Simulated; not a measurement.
**Band gap of BaS (Fm-3m) from density functionals to GW**

Aim: the gap of BaS (Fm-3m) at several levels of theory on one structure, with the time that each takes.

Method: density functionals, hybrids and G0W0, plane waves, PAW.

## (1) The starting structure

The structure is cubic, space group Fm-3m (No. 225). Conventional cell: a = 6.388 Å, b = 6.388 Å, c = 6.388 Å, α = 90.00°, β = 90.00°, γ = 90.00°. Ba has 6 S at 3.19 Å nearest. S has 6 Ba at 3.19 Å nearest. Farther neighbours and most contacts between anions are not listed.

The cell and positions come from the Crystallography Open Database and are kept as given unless a step says otherwise. Spin-orbit coupling is left out unless a step names it.

The logs state that the PAW files were generated under PBE.

## (2) LDA on the 6×6×6 mesh

This step: DFT, LDA, plane waves, PAW; PAW set soft_1.

File input.yaml:

```yaml
crystal:
  lattice:
    - [0.0, 3.19375, 3.19375]
    - [3.19375, 0.0, 3.19375]
    - [3.19375, 3.19375, 0.0]
  atoms:
    - { symbol: Ba, position: [0.0, 0.0, 0.0] }
    - { symbol: S, position: [0.5, 0.5, 0.5] }
kpoints:
  mp_grid: { grid: [6, 6, 6] }
  band_path:
    path:
      - [0.0, 0.0, 0.0]
      - [0.5, 0.0, 0.5]
      - [0.625, 0.25, 0.625]
      - [0.375, 0.375, 0.75]
      - [0.5, 0.5, 0.5]
      - [0.5, 0.25, 0.75]
    npoints: 1
hamiltonian:
  xc: lda
  pseudopotentials: { kind: paw, paw: { folder: soft_1 }, xc_functional: pbe }
scf:
  occupations: { method: fixed }
  n_extra_bands: 4
output:
  eigenvalues: true
```

Command:

```
$ dft run input.yaml --threads 24 --pin off --max-ram 82944MiB --backend cuda --events-out ev --progress --plain --runs-dir out --devices 1 --max-vram 78GiB
```

Numbers of over 12 decimals in the logs are rounded to 6 here.

The log of the run:

```text
scf.n_extra_bands = 4 over 8 filled bands (N_el = 16.0): the run solves 12 bands
GPUs: using 1 of 1 available (devices: 1).
Engine: dft, aarch64-unknown-linux-gnu
Pseudopotentials: kind: paw
Pseudopotential: Ba, paw, valence charge 10, recommended cutoff 420 eV (normal), soft_1/Ba.paw
Pseudopotential: S, paw, valence charge 6, recommended cutoff 420 eV (normal), soft_1/S.paw
Functional definition: SPW92
  exchange = slater_x
  correlation = pw_c
device memory: the entry about to start is reckoned to put 0.7 GiB on a device that reports 181.7 GiB free (of which the cap on the GPU budget leaves the run 78.0 GiB)
GPU FFT provider: cuFFT
GPU libraries: cuBLAS 13.8.1, cuFFT 12.4.0, cuSOLVER 12.3.2
GPU matrix products: emulated (plane waves: as basis.precision tells), large ones in fixed point in workspaces of 1.00 GiB
Crystal: 2 atoms, lattice volume = 65.153 Å³
Basis set: ecut = 420 eV, 1243 PW (Γ)
Bands: 12, of which v1, the nominal top of the filled ones, is band 8 counted from 1 (7 counted from 0)
Symmetry: 48 space group operations
Space group: Fm-3m (ITA 225), of the structure as read, at distance tolerance 4.0e-5 Å
k-points: 16 of 216
Non-local potential: Ba, projectors of the file, l = 0: 3, l = 1: 2, l = 2: 2, l = 3: 2
Non-local potential: S, projectors of the file, l = 0: 2, l = 1: 2, l = 2: 1
PAW form: soft (Blöchl's): semilocal exchange-correlation on the pseudo side does not see the compensation charge
PAW frozen core: Ba, regenerated for the run's functional, and the local potential with it (the file was generated under x = pbe(κ = 0.804, μ = 0.219515), c = pbe(β = 0.066725))
PAW frozen core: S, regenerated for the run's functional, and the local potential with it (the file was generated under x = pbe(κ = 0.804, μ = 0.219515), c = pbe(β = 0.066725))
PAW one-centre angular grid: Ba, 194 points (default); XC on 64 Gauss nodes
PAW one-centre angular grid: S, 110 points (default); XC on 64 Gauss nodes
Initial density: superposition of atomic densities (chi_scale 0.1, normalization cell, long waves kept (reshape's long-wave potential 0.00 eV rms))
Initial wavefunctions: pseudopotential atomic-orbital guess
GPU buffer pool allocated for 32768 grid points (all kernels)
GPU transforms: local potential and band sums: pruned to the plane-wave sphere, on 30×32×32
Functional: x = slater, c = lda
SCF iter   1: F=—  HF=-6653.748135 eV  |F-HF|=—  |Δ(HF+E_count)|=         —  Δρ=2.20e-2  dr2=5.56e-1  ethr=3.10e-3  ⟨swp⟩=4.6  Hψ=1093  notcnv=0  defer=21
preconditioner: auto → none  [insulator: Δε(μ)=1.691 eV  Ē_g=11.830 eV  n_scr=14 (ndim 8)  ℏωp=17.2 eV  f_vac=0.000  ε∞_Penn≈3.1]
SCF iter   2: F=—  HF=-6653.570158 eV  |F-HF|=—  |Δ(HF+E_count)|=   1.78e-1  Δρ=8.48e-3  dr2=9.51e-2  ethr=3.10e-3  ⟨swp⟩=3.6  Hψ=511  notcnv=0  defer=24
SCF iter   3: F=—  HF=-6653.554370 eV  |F-HF|=—  |Δ(HF+E_count)|=   1.58e-2  Δρ=4.64e-3  dr2=1.72e-2  ethr=5.94e-4  ⟨swp⟩=2.0  Hψ=268  notcnv=0  defer=23
SCF iter   4: F=—  HF=-6653.551898 eV  |F-HF|=—  |Δ(HF+E_count)|=   2.47e-3  Δρ=8.97e-4  dr2=6.32e-4  ethr=1.08e-4  ⟨swp⟩=2.2  Hψ=283  notcnv=0  defer=28
SCF iter   5: F=—  HF=-6653.551953 eV  |F-HF|=—  |Δ(HF+E_count)|=   5.47e-5  Δρ=9.80e-5  dr2=4.01e-6  ethr=3.95e-6  ⟨swp⟩=2.8  Hψ=339  notcnv=0  defer=28
SCF iter   6: F=—  HF=-6653.551960 eV  |F-HF|=—  |Δ(HF+E_count)|=   7.63e-6  Δρ=2.09e-5  dr2=4.62e-7  ethr=2.50e-8  ⟨swp⟩=2.1  Hψ=320  notcnv=0  defer=15
SCF iter   7: F=-6653.551960 eV  HF=-6653.551960 eV  |F-HF|=4.36e-9  |Δ(HF+E_count)|=   2.07e-7  Δρ=2.45e-6  dr2=5.86e-9  ethr=6.25e-10  ⟨swp⟩=6.9  Hψ=1413  notcnv=0
SCF 1 converged in 7 iterations: F = -6653.551960 eV  dr2 = 5.86e-9
[...]
device memory: the entry about to start is reckoned to put 1.6 GiB on a device that reports 177.1 GiB free (of which the cap on the GPU budget leaves the run 78.0 GiB)
NSCF: frozen V_eff on 6 k-points
SCF converged after 7 iterations
Free energy (F): -6653.551960 eV
Harris-Foulkes:  -6653.551960 eV  (|F-HF|=4.36e-9)
Internal energy: -6653.551960 eV  (E = F + TS)
E sigma→0 (E₀):  -6653.551960 eV
Fermi energy:    5.547107 eV
--- Per-component energies (eV) ---
  E_band       = -54.868860
  E_kinetic    = 265.355538
  E_local      = -437.227807  (includes V_loc(G=0)·N_el)
  E_nonlocal   = 131.574309
  E_hartree    = 126.116819
  E_xc         = -285.298768
  E_vxc        = -212.207706  (∫ρ·V_xc dr)
  E_paw        = -5604.270200  (= ΣΔE_a)
  E_vpaw       = -54.595404  (= ΣTr[D̂ρ^β])
  E_aug_tail   = -0.000004  (compensation charges beyond the density's cutoff)
  E_ewald      = -850.237565
  E_core_change = 0.435718  (= ΣΔE_core)
  E_smearing   = -0.000000  (= −TS)
  E_closure    = -0.000000  (closes the sum)
  Σ components = -6653.551960   (vs F -6653.551960, Δ=0.00e0)
--- Band table (eV; the first three rows and the last of 16) ---
  k-point 0: bands = [... 4 lower, -4.7176, 5.5471, 5.5471, 5.5471, 8.9291, 9.3546, 9.3546, 9.3546]
  k-point 1: bands = [... 4 lower, -4.2184, 4.8854, 5.2223, 5.2223, 9.3281, 9.7458, 9.7458, 9.9396]
  k-point 2: bands = [... 4 lower, -3.6601, 3.9731, 4.7183, 4.7183, 9.8251, 10.8029, 10.8029, 11.4324]
  k-point 15: bands = [... 4 lower, -4.1786, 4.6754, 5.0684, 5.1984, 8.6231, 10.8948, 11.6922, 12.4587]
```

It took 1.3 s on 1 × NVIDIA GB200 (shared by 2 runs) with 24 threads of Arm Neoverse V2, shared host; peak memory 0.92 GiB.

The column dr2 measures how far the density is from self-consistency, as an energy; F and HF (Harris–Foulkes) agree once it is small.

Numbers from this step:

* gap: 2.007 eV
* valence top at: Γ
* conduction bottom at: X
* least direct gap: 2.116 eV

Over mesh and listed points the gap is 2.007 eV, from k = Γ to k = (0.500, 0.000, 0.500). The least direct gap found is 2.116 eV, at k = (0.500, 0.000, 0.500).

## (3) PBE on the 6×6×6 mesh

Levels along a band path and on the mesh show where this functional puts the band edges.

This step: DFT, PBE, plane waves, PAW; PAW set soft_1.

input.yaml, the sections that differ from step 2:

```yaml
kpoints:
  mp_grid: { grid: [6, 6, 6] }
  band_path:
    path:
      - [[0.0, 0.0, 0.0], [0.5, 0.0, 0.5], [0.625, 0.25, 0.625]]
      - [[0.375, 0.375, 0.75], [0.0, 0.0, 0.0], [0.5, 0.5, 0.5], [0.5, 0.25, 0.75], [0.5, 0.0, 0.5]]
    npoints: 10
hamiltonian:
  xc: pbe
  pseudopotentials: { kind: paw, paw: { folder: soft_1 } }
scf:
  occupations: { method: fermi_dirac, width: 0.02 }
  n_extra_bands: 4
# crystal, output: as in step 2
```

The log of the run:

```text
[...]
GPUs: using 1 of 1 available (devices: 1).
[...]
GPU FFT provider: cuFFT
GPU libraries: cuBLAS 13.8.1, cuFFT 12.4.0, cuSOLVER 12.3.2
[...]
Crystal: 2 atoms, lattice volume = 65.153 Å³
Basis set: ecut = 420 eV, 1243 PW (Γ)
Bands: 12, of which v1, the nominal top of the filled ones, is band 8 counted from 1 (7 counted from 0)
Symmetry: 48 space group operations
[...]
k-points: 16 of 216
[...]
GPU buffer pool allocated for 32768 grid points (all kernels)
[...]
SCF iter   1: F=—  HF=-6856.112798 eV  |F-HF|=—  |Δ(HF+E_count)|=         —  Δρ=2.17e-2  dr2=5.00e-1  ethr=3.10e-3  ⟨swp⟩=11.0  Hψ=1748  notcnv=0
[...]
SCF iter   7: F=-6856.020714 eV  HF=-6856.020714 eV  |F-HF|=9.62e-9  |Δ(HF+E_count)|=   3.43e-7  Δρ=2.98e-6  dr2=1.13e-8  ethr=6.25e-10  ⟨swp⟩=3.2  Hψ=870  notcnv=0
SCF 1 converged in 7 iterations: F = -6856.020714 eV  dr2 = 1.13e-8
[...]
NSCF: frozen V_eff on 62 k-points, pencils in batches of 32, up to order 56
SCF converged after 7 iterations
Free energy (F): -6856.020714 eV
[...]
Internal energy: -6856.020714 eV  (E = F + TS)
E sigma→0 (E₀):  -6856.020714 eV
Fermi energy:    6.907050 eV
[...]
--- Band table (eV; the first three rows and the last of 16) ---
  k-point 0: bands = [... 4 lower, -4.4855, 5.8037, 5.8037, 5.8037, 9.4928, 9.7699, 9.7699, 9.7699]
  k-point 1: bands = [... 4 lower, -3.9967, 5.1848, 5.4888, 5.4888, 9.7694, 10.1560, 10.1560, 10.4521]
  k-point 2: bands = [... 4 lower, -3.4470, 4.3060, 4.9960, 4.9960, 10.2680, 11.2000, 11.2000, 11.9112]
  k-point 15: bands = [... 4 lower, -3.9616, 4.9604, 5.3483, 5.4769, 9.0546, 11.3088, 12.0657, 12.8279]
```

Wall time 1.5 s (1 × NVIDIA GB200 (shared by 2 runs) with 24 threads); peak memory 0.95 GiB; 1.8 s of CPU time.

Numbers from this step:

```
filled bands         : 8
gap                  : 2.206 eV
valence top at       : Γ
conduction bottom at : X
least direct gap     : 2.311 eV
```

Over mesh and path the gap is 2.206 eV, from k = Γ to k = (0.500, 0.000, 0.500). The least direct gap found is 2.311 eV, at k = (0.500, 0.000, 0.500). PBE against LDA: 2.206 − 2.007 = +0.199 eV, with the same mesh, files and cutoff, and both edges at the same k points.

## (4) PBE+SOC on the 6×6×6 mesh

This run has two-component orbitals with spin-orbit coupling.

This step: DFT, PBE with spin-orbit coupling, plane waves, PAW; PAW set soft_1.

input.yaml, the sections that differ from step 3:

```yaml
kpoints:
  mp_grid: { grid: [6, 6, 6] }
  band_path:
    path:
      - [0.0, 0.0, 0.0]
      - [0.5, 0.0, 0.5]
      - [0.625, 0.25, 0.625]
      - [0.375, 0.375, 0.75]
      - [0.5, 0.5, 0.5]
      - [0.5, 0.25, 0.75]
    npoints: 1
hamiltonian:
  xc: pbe
  pseudopotentials: { kind: paw_fr, paw: { folder: soft_1 } }
scf:
  occupations: { method: fixed }
  n_extra_bands: 8
magnetization:
  noncollinear: true
  spin_orbit: true
# crystal, output: as in step 3
```

The log of the run:

```text
[...]
GPUs: using 1 of 1 available (devices: 1).
[...]
non-collinear run that drives no moment, with spin-orbit: no starting moment large enough to seed its density (crystal.atoms[].spin), no starting occupations that ask for one, no magnetisation constraint and no magnetic field, so the semilocal B_xc is pinned to zero
[...]
GPU FFT provider: cuFFT
[...]
k-point 0: bands = [... 12 lower, 5.8475, 5.8475, 5.8475, 5.8475, 9.4924, 9.4924, 9.7471, 9.7471, ... 4 higher]
  k-point 1: bands = [... 12 lower, 5.4588, 5.4588, 5.5218, 5.5218, 9.7657, 9.7657, 10.1389, 10.1389, ... 4 higher]
  k-point 2: bands = [... 12 lower, 4.9730, 4.9730, 5.0153, 5.0153, 10.2637, 10.2637, 11.1859, 11.1859, ... 4 higher]
  k-point 15: bands = [... 12 lower, 5.3203, 5.3203, 5.5061, 5.5061, 9.0542, 9.0542, 11.3093, 11.3093, ... 4 higher]
[key lines of the parts left out:]
SCF converged after 7 iterations
Magnetization: |M| = 0.0000 μB,  M = (+0.0000, +0.0000, +0.0000) μB
Free energy (F): -6860.789606 eV
Fermi energy:    5.847545 eV
```

Elapsed: 1.4 s, on 1 × NVIDIA GB200 (shared by 2 runs) with 24 threads; peak memory 1.1 GiB; 4 s of CPU time.

Numbers from this step:

```
gap                  : 2.161 eV
valence top at       : Γ
conduction bottom at : X
least direct gap     : 2.230 eV
```

Over mesh and listed points the gap is 2.161 eV, from k = Γ to k = (0.500, 0.000, 0.500). The least direct gap found is 2.230 eV, at k = (0.500, 0.000, 0.500). PBE+SOC against PBE: 2.161 − 2.206 = −0.045 eV, with the same mesh, set of files (read in its fully relativistic form for the spin-orbit run) and cutoff, and both edges at the same k points. The spin-orbit run sees mesh and listed points alone, so its gap is an upper bound: the coupling can move an edge off these points, and the change over the zone, its sign included where it is small, is not known.

## (5) r2SCAN on the 6×6×6 mesh

r2SCAN is a meta-GGA: it depends on the kinetic-energy density as well as on the density and its gradient.

This step: DFT, r2SCAN, plane waves, PAW; PAW set soft_1.

input.yaml, the sections that differ from step 4:

```yaml
hamiltonian:
  xc: r2scan
  pseudopotentials: { kind: paw, paw: { folder: soft_1 } }
scf:
  occupations: { method: fixed }
  n_extra_bands: 4
# crystal, kpoints, output: as in step 4
# magnetization: removed
```

The log of the run:

```text
[...]
GPUs: using 1 of 1 available (devices: 1).
[...]
GPU FFT provider: cuFFT
GPU libraries: cuBLAS 13.8.1, cuFFT 12.4.0, cuSOLVER 12.3.2
[...]
Crystal: 2 atoms, lattice volume = 65.153 Å³
Basis set: ecut = 500 eV, 1639 PW (Γ), exchange–correlation on 144×144×144 points (64 copies of the dense FFT grid, shifted against one another)
[...]
E sigma→0 (E₀):  -6875.262683 eV
Fermi energy:    5.568598 eV
[...]
--- Band table (eV; the first three rows and the last of 16) ---
  k-point 0: bands = [... 4 lower, -5.1556, 5.5686, 5.5686, 5.5686, 9.8877, 9.9647, 9.9647, 9.9647]
  k-point 1: bands = [... 4 lower, -4.6093, 4.9743, 5.2582, 5.2582, 9.9641, 10.3654, 10.3654, 10.8199]
  k-point 2: bands = [... 4 lower, -4.0289, 4.0967, 4.7632, 4.7632, 10.4596, 11.4526, 11.4526, 12.2452]
  k-point 15: bands = [... 4 lower, -4.5828, 4.7323, 5.1139, 5.2488, 9.1947, 11.5451, 12.4632, 13.2543]
[key lines of the parts left out:]
SCF converged after 7 iterations
Free energy (F): -6875.262683 eV
```

The job ended after 1.9 s (1 × NVIDIA GB200 (shared by 2 runs) with 24 threads; peak memory 1 GiB; 2.2 s of CPU time).

This step gave:

```
gap                  : 2.554 eV
valence top at       : Γ
conduction bottom at : X
least direct gap     : 2.657 eV
```

Over mesh and listed points the gap is 2.554 eV, from k = Γ to k = (0.500, 0.000, 0.500). The least direct gap found is 2.657 eV, at k = (0.500, 0.000, 0.500). r2SCAN against PBE: 2.554 − 2.206 = +0.348 eV. The runs also differ in plane-wave cutoff (420 eV and 500 eV), so how much of this comes from the functional alone is not known.

## (6) HSE06 on the 4×4×4 mesh

HSE06 mixes in a quarter of exact exchange at short range.

This step: DFT, HSE06, plane waves, PAW; PAW set soft_1.

Edit input.yaml of step 5 so:

```diff
@@ -9,3 +9,3 @@
 kpoints:
-  mp_grid: { grid: [6, 6, 6] }
+  mp_grid: { grid: [4, 4, 4] }
   band_path:
@@ -20,3 +20,3 @@
 hamiltonian:
-  xc: r2scan
+  xc: hse06
   pseudopotentials: { kind: paw, paw: { folder: soft_1 } }
```

The log of the run:

```text
[...]
GPUs: using 1 of 1 available (devices: 1).
[...]
davidson cushion auto → on  (no smearing: the cushion is to keep the highest requested band from converging to the state above it; pin scf.eigensolver.cushion to override)
[...]
GPU FFT provider: cuFFT
GPU libraries: cuBLAS 13.8.1, cuFFT 12.4.0, cuSOLVER 12.3.2
[...]
Crystal: 2 atoms, lattice volume = 65.153 Å³
Basis set: ecut = 420 eV, 1243 PW (Γ)
[...]
Internal energy: -6861.622576 eV  (E = F + TS)
E sigma→0 (E₀):  -6861.622576 eV
Fermi energy:    5.157370 eV
[...]
--- Band table (eV; the first three rows and the last of 8) ---
  k-point 0: bands = [... 4 lower, -6.2088, 5.1574, 5.1574, 5.1574, 9.8273, 10.1669, 10.1669, 10.1669]
  k-point 1: bands = [... 4 lower, -5.1734, 4.0029, 4.5445, 4.5445, 10.3084, 11.0716, 11.0716, 11.6767]
  k-point 2: bands = [... 4 lower, -4.6506, 3.1636, 4.0696, 4.0696, 11.7266, 11.9505, 12.8077, 12.8077]
  k-point 7: bands = [... 4 lower, -5.3484, 4.0122, 4.6874, 4.6874, 10.5025, 10.5025, 12.7392, 13.2728]
[key lines of the parts left out:]
Free energy (F): -6861.622576 eV
```

Run time: 2.9 s. Hardware: 1 × NVIDIA GB200 (shared by 2 runs) with 24 threads; peak memory 1.2 GiB; 9.6 s of CPU time.

This step gave:

| Property | Result |
| --- | --- |
| gap | 3.114 eV |
| valence top at | Γ |
| conduction bottom at | X |
| least direct gap | 3.243 eV |
| exact-exchange fraction | 0.25 |

Over mesh and listed points the gap is 3.114 eV, from k = Γ to k = (0.500, 0.000, 0.500). The least direct gap found is 3.243 eV, at k = (0.500, 0.000, 0.500). HSE06 against PBE: 3.114 − 2.206 = +0.908 eV. The runs also differ in mesh (6×6×6 and 4×4×4), so how much of this comes from the functional alone is not known.

## (7) PBE0 on the 4×4×4 mesh

PBE0 mixes in a quarter of exact exchange at all distances.

This step: DFT, PBE0, plane waves, PAW; PAW set soft_1.

Edit input.yaml of step 6 so:

```diff
@@ -20,3 +20,3 @@
 hamiltonian:
-  xc: hse06
+  xc: pbe0
   pseudopotentials: { kind: paw, paw: { folder: soft_1 } }
```

The log of the run:

```text
[...]
GPUs: using 1 of 1 available (devices: 1).
[...]
GPU FFT provider: cuFFT
GPU libraries: cuBLAS 13.8.1, cuFFT 12.4.0, cuSOLVER 12.3.2
[...]
Crystal: 2 atoms, lattice volume = 65.153 Å³
Basis set: ecut = 420 eV, 1243 PW (Γ)
Bands: 12, of which v1, the nominal top of the filled ones, is band 8 counted from 1 (7 counted from 0)
Symmetry: 48 space group operations
[...]
k-points: 8 of 64
[...]
E sigma→0 (E₀):  -6860.783984 eV
Fermi energy:    4.789400 eV
[...]
--- Band table (eV; the first three rows and the last of 8) ---
  k-point 0: bands = [... 4 lower, -6.6363, 4.7894, 4.7894, 4.7894, 10.1330, 10.5233, 10.5233, 10.5233]
  k-point 1: bands = [... 4 lower, -5.5861, 3.6027, 4.1602, 4.1602, 10.6524, 11.4362, 11.4362, 12.0119]
  k-point 2: bands = [... 4 lower, -5.0604, 2.7369, 3.6695, 3.6695, 12.0559, 12.3185, 13.1875, 13.1875]
  k-point 7: bands = [... 4 lower, -5.7632, 3.6142, 4.2965, 4.2965, 10.8550, 10.8550, 13.1080, 13.6405]
[key lines of the parts left out:]
Free energy (F): -6860.783984 eV
```

The job ended after 4.1 s (1 × NVIDIA GB200 (shared by 2 runs) with 24 threads; peak memory 1.1 GiB).

This step gave:

- gap: 3.810 eV
- valence top at: Γ
- conduction bottom at: X
- least direct gap: 3.946 eV
- exact-exchange fraction: 0.25

Over mesh and listed points the gap is 3.810 eV, from k = Γ to k = (0.500, 0.000, 0.500). The least direct gap found is 3.946 eV, at k = (0.500, 0.000, 0.500). PBE0 against HSE06: 3.810 − 3.114 = +0.696 eV, with the same mesh, files and cutoff, and both edges at the same k points.

(Continued in part 2 of 2.)

[Paths, hosts, dates, memory and timing lines, banners, echoed tables and standing remarks are left out of the program output.]

[Logs are printed without paths, hosts, clocks, repeated set-up lines and the standing remarks that a program may print on its own settings, such as how far it seeks lower states.]

[Runs of the session that timed out or met a known fault of the program may be left out.]

[Cells called generated may have been cut or substituted from an entry of the Crystallography Open Database or the Materials Project.]

[Hosts, paths, dates, database ids (printed as entryN), source tags and the programs' standing remarks are cut or masked in the printed files.]

[Where an RPA ε∞ is given, it is that of the G0W0 mesh and is not shown converged in it. Names of k-points follow the symmetry that the program found, which can be lower than the space group named. Band edges on a path are those of the sampled points; other points can move an edge, and change direct to indirect where valleys lie close.]

[Hybrid gaps are those of their k-mesh and are not shown converged in it.]
